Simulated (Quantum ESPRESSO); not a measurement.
# Magnetic state of KMnAs from several starts, part 3 of 3

Aim: find out which collinear order of KMnAs costs least.

Quantum ESPRESSO 7.5; PBEsol; plane waves with GBRV 1.5 PBEsol potentials, no spin-orbit coupling.

So far, absolute magnetization (μB): step 2 (run 1, typed as ferro ++) 8.48; step 3 (run 2 (antiferro +−)) 8.29; step 6 (the lowest state again, with its states saved) 8.29.

## 7. Another way to count moments

Level of this step: PBEsol; plane waves with GBRV 1.5 PBEsol potentials, no spin-orbit coupling, projections on orthogonalised atomic orbitals (Quantum ESPRESSO).

projwfc.x projects the saved states on orthogonalised atomic orbitals of the pseudopotential files.

What it wrote:

```text
[banner, memory and clock lines left out]
Program PROJWFC v.7.5 starts

     [... lines left out ...]
     IMPORTANT: XC functional enforced from input :
     Exchange-correlation= PBESOL
                           (   1   4  10   8   0   0   0)
     Any further DFT definition will be discarded
     Please, verify this is what you really want

     G-vector sticks info

     Check: negative core charge=   -0.000018

     negative rho (up, down):  2.195E-04 0.000E+00

     Gaussian broadening (read from input): ngauss,degauss=   0    0.010000

     Calling projwave ....

  Problem Sizes
  natomwfc =           50
  nbnd     =           43
  nkstot   =           80
  npwx     =         4438
  nkb      =          108

     Atomic states used for projection
     (read from pseudopotential files):

     state #   1: atom   1 (K  ), wfc  1 (l=0 m= 1)
     state #   2: atom   1 (K  ), wfc  2 (l=1 m= 1)
     state #   3: atom   1 (K  ), wfc  2 (l=1 m= 2)
     state #   4: atom   1 (K  ), wfc  2 (l=1 m= 3)
     state #   5: atom   1 (K  ), wfc  3 (l=0 m= 1)
     state #   6: atom   1 (K  ), wfc  4 (l=1 m= 1)
     state #   7: atom   1 (K  ), wfc  4 (l=1 m= 2)
     state #   8: atom   1 (K  ), wfc  4 (l=1 m= 3)
     state #   9: atom   2 (K  ), wfc  1 (l=0 m= 1)
     state #  10: atom   2 (K  ), wfc  2 (l=1 m= 1)
     state #  11: atom   2 (K  ), wfc  2 (l=1 m= 2)
     state #  12: atom   2 (K  ), wfc  2 (l=1 m= 3)
     state #  13: atom   2 (K  ), wfc  3 (l=0 m= 1)
     state #  14: atom   2 (K  ), wfc  4 (l=1 m= 1)
     state #  15: atom   2 (K  ), wfc  4 (l=1 m= 2)
     state #  16: atom   2 (K  ), wfc  4 (l=1 m= 3)
     state #  17: atom   3 (Mn1), wfc  1 (l=0 m= 1)
     state #  18: atom   3 (Mn1), wfc  2 (l=1 m= 1)
     state #  19: atom   3 (Mn1), wfc  2 (l=1 m= 2)
     state #  20: atom   3 (Mn1), wfc  2 (l=1 m= 3)
     state #  21: atom   3 (Mn1), wfc  3 (l=0 m= 1)
     state #  22: atom   3 (Mn1), wfc  4 (l=2 m= 1)
     state #  23: atom   3 (Mn1), wfc  4 (l=2 m= 2)
     state #  24: atom   3 (Mn1), wfc  4 (l=2 m= 3)
     state #  25: atom   3 (Mn1), wfc  4 (l=2 m= 4)
     state #  26: atom   3 (Mn1), wfc  4 (l=2 m= 5)
     state #  27: atom   3 (Mn1), wfc  5 (l=1 m= 1)
     state #  28: atom   3 (Mn1), wfc  5 (l=1 m= 2)
     state #  29: atom   3 (Mn1), wfc  5 (l=1 m= 3)
     state #  30: atom   4 (Mn2), wfc  1 (l=0 m= 1)
     state #  31: atom   4 (Mn2), wfc  2 (l=1 m= 1)
     state #  32: atom   4 (Mn2), wfc  2 (l=1 m= 2)
     state #  33: atom   4 (Mn2), wfc  2 (l=1 m= 3)
     state #  34: atom   4 (Mn2), wfc  3 (l=0 m= 1)
     state #  35: atom   4 (Mn2), wfc  4 (l=2 m= 1)
     state #  36: atom   4 (Mn2), wfc  4 (l=2 m= 2)
     state #  37: atom   4 (Mn2), wfc  4 (l=2 m= 3)
     state #  38: atom   4 (Mn2), wfc  4 (l=2 m= 4)
     state #  39: atom   4 (Mn2), wfc  4 (l=2 m= 5)
     state #  40: atom   4 (Mn2), wfc  5 (l=1 m= 1)
     state #  41: atom   4 (Mn2), wfc  5 (l=1 m= 2)
     state #  42: atom   4 (Mn2), wfc  5 (l=1 m= 3)
     state #  43: atom   5 (As ), wfc  1 (l=0 m= 1)
     state #  44: atom   5 (As ), wfc  2 (l=1 m= 1)
     state #  45: atom   5 (As ), wfc  2 (l=1 m= 2)
     state #  46: atom   5 (As ), wfc  2 (l=1 m= 3)
     state #  47: atom   6 (As ), wfc  1 (l=0 m= 1)
     state #  48: atom   6 (As ), wfc  2 (l=1 m= 1)
     state #  49: atom   6 (As ), wfc  2 (l=1 m= 2)
     state #  50: atom   6 (As ), wfc  2 (l=1 m= 3)

 [... projections of the bands left out ...]

Lowdin Charges:

     Atom #   1: total charge =   8.7189, s =  2.1191, p =  6.5997, d =  0.0000,
                 spin up      =   4.3594, s =  1.0596,
                 spin up      =   4.3594, p =  3.2999, pz=  1.1054, px=  1.0994, py=  1.0951,
                 spin up      =   4.3594, d =  0.0000, dz2=  0.0000, dxz=  0.0000, dyz=  0.0000, dx2-y2=  0.0000, dxy=  0.0000,
                 spin down    =   4.3594, s =  1.0596,
                 spin down    =   4.3594, p =  3.2999, pz=  1.1054, px=  1.0951, py=  1.0994,
                 spin down    =   4.3594, d =  0.0000, dz2=  0.0000, dxz=  0.0000, dyz=  0.0000, dx2-y2=  0.0000, dxy=  0.0000,
                 polarization =  -0.0000, s = -0.0000, p = -0.0000, d =  0.0000,
     Atom #   2: total charge =   8.7189, s =  2.1191, p =  6.5997, d =  0.0000,
                 spin up      =   4.3594, s =  1.0596,
                 spin up      =   4.3594, p =  3.2999, pz=  1.1054, px=  1.0951, py=  1.0994,
                 spin up      =   4.3594, d =  0.0000, dz2=  0.0000, dxz=  0.0000, dyz=  0.0000, dx2-y2=  0.0000, dxy=  0.0000,
                 spin down    =   4.3594, s =  1.0596,
                 spin down    =   4.3594, p =  3.2999, pz=  1.1054, px=  1.0994, py=  1.0951,
                 spin down    =   4.3594, d =  0.0000, dz2=  0.0000, dxz=  0.0000, dyz=  0.0000, dx2-y2=  0.0000, dxy=  0.0000,
                 polarization =  -0.0000, s = -0.0000, p = -0.0000, d =  0.0000,
     Atom #   3: total charge =  15.2528, s =  2.4182, p =  7.2780, d =  5.5565,
                 spin up      =   9.7154, s =  1.2492,
                 spin up      =   9.7154, p =  3.7281, pz=  1.2459, px=  1.2411, py=  1.2411,
                 spin up      =   9.7154, d =  4.7381, dz2=  0.9666, dxz=  0.9469, dyz=  0.9469, dx2-y2=  0.9511, dxy=  0.9266,
                 spin down    =   5.5374, s =  1.1690,
                 spin down    =   5.5374, p =  3.5499, pz=  1.1766, px=  1.1867, py=  1.1867,
                 spin down    =   5.5374, d =  0.8184, dz2=  0.0881, dxz=  0.1871, dyz=  0.1871, dx2-y2=  0.1914, dxy=  0.1647,
                 polarization =   4.1780, s =  0.0802, p =  0.1782, d =  3.9197,
     Atom #   4: total charge =  15.2528, s =  2.4182, p =  7.2781, d =  5.5565,
                 spin up      =   5.5374, s =  1.1690,
                 spin up      =   5.5374, p =  3.5499, pz=  1.1766, px=  1.1867, py=  1.1867,
                 spin up      =   5.5374, d =  0.8184, dz2=  0.0881, dxz=  0.1871, dyz=  0.1871, dx2-y2=  0.1914, dxy=  0.1647,
                 spin down    =   9.7154, s =  1.2492,
                 spin down    =   9.7154, p =  3.7281, pz=  1.2459, px=  1.2411, py=  1.2411,
                 spin down    =   9.7154, d =  4.7381, dz2=  0.9666, dxz=  0.9469, dyz=  0.9469, dx2-y2=  0.9511, dxy=  0.9266,
                 polarization =  -4.1780, s = -0.0802, p = -0.1782, d = -3.9197,
     Atom #   5: total charge =   4.9534, s =  1.3512, p =  3.6022, d =  0.0000,
                 spin up      =   2.4767, s =  0.6756,
                 spin up      =   2.4767, p =  1.8011, pz=  0.6213, px=  0.6221, py=  0.5577,
                 spin up      =   2.4767, d =  0.0000, dz2=  0.0000, dxz=  0.0000, dyz=  0.0000, dx2-y2=  0.0000, dxy=  0.0000,
                 spin down    =   2.4767, s =  0.6756,
                 spin down    =   2.4767, p =  1.8011, pz=  0.6213, px=  0.5577, py=  0.6221,
                 spin down    =   2.4767, d =  0.0000, dz2=  0.0000, dxz=  0.0000, dyz=  0.0000, dx2-y2=  0.0000, dxy=  0.0000,
                 polarization =   0.0000, s =  0.0000, p =  0.0000, d =  0.0000,
     Atom #   6: total charge =   4.9534, s =  1.3512, p =  3.6022, d =  0.0000,
                 spin up      =   2.4767, s =  0.6756,
                 spin up      =   2.4767, p =  1.8011, pz=  0.6213, px=  0.5577, py=  0.6221,
                 spin up      =   2.4767, d =  0.0000, dz2=  0.0000, dxz=  0.0000, dyz=  0.0000, dx2-y2=  0.0000, dxy=  0.0000,
                 spin down    =   2.4767, s =  0.6756,
                 spin down    =   2.4767, p =  1.8011, pz=  0.6213, px=  0.6221, py=  0.5577,
                 spin down    =   2.4767, d =  0.0000, dz2=  0.0000, dxz=  0.0000, dyz=  0.0000, dx2-y2=  0.0000, dxy=  0.0000,
                 polarization =   0.0000, s =  0.0000, p =  0.0000, d =  0.0000,
     Spilling Parameter:   0.0026
```

Wall time 2.8 s (4 MPI ranks of Arm Neoverse V2, shared host); peak memory 0.33 GiB.

```tsv
atom	moment in the sphere (μB)	Löwdin moment (μB)	Löwdin charge (e)
K1	0.000	0.000	8.719
K2	0.000	0.000	8.719
Mn3	3.688	4.178	15.253
Mn4	-3.688	-4.178	15.253
As5	0.000	0.000	4.953
As6	0.000	0.000	4.953
```

## 8. What came out

| Quantity | Value |
| --- | --- |
| lowest state found | antiferromagnetic (from antiferro +-) |
| largest site moment | 3.69 μB |
| next state with moments | ferromagnetic, 395 meV a seeded atom higher |
| state without moments | 1243 meV a seeded atom higher |

In words: The largest moment reads 3.69 μB in the sphere and 4.18 μB by Löwdin projection; a site moment hangs on how space is shared out. This is the lowest of 3 collinear or spinless starts, no proof of the ground state. Energies are free energies at an electronic temperature of 1160 K, which lowers moments and differences where the moments are itinerant.

[Logs and program files are shortened in this print: banners, set-up blocks, solver, clock and traceback lines can be left out without a mark of their own.]

[Logs are printed without paths, hosts, clocks, repeated set-up lines and the standing remarks that a program may print on its own settings, such as how far it seeks lower states.]

[Hosts, paths, dates, database ids (printed as entryN), source tags and the programs' standing remarks are cut or masked in the printed files.]

[Where a cell is said to come from a database of computed structures, the database is the Materials Project.]
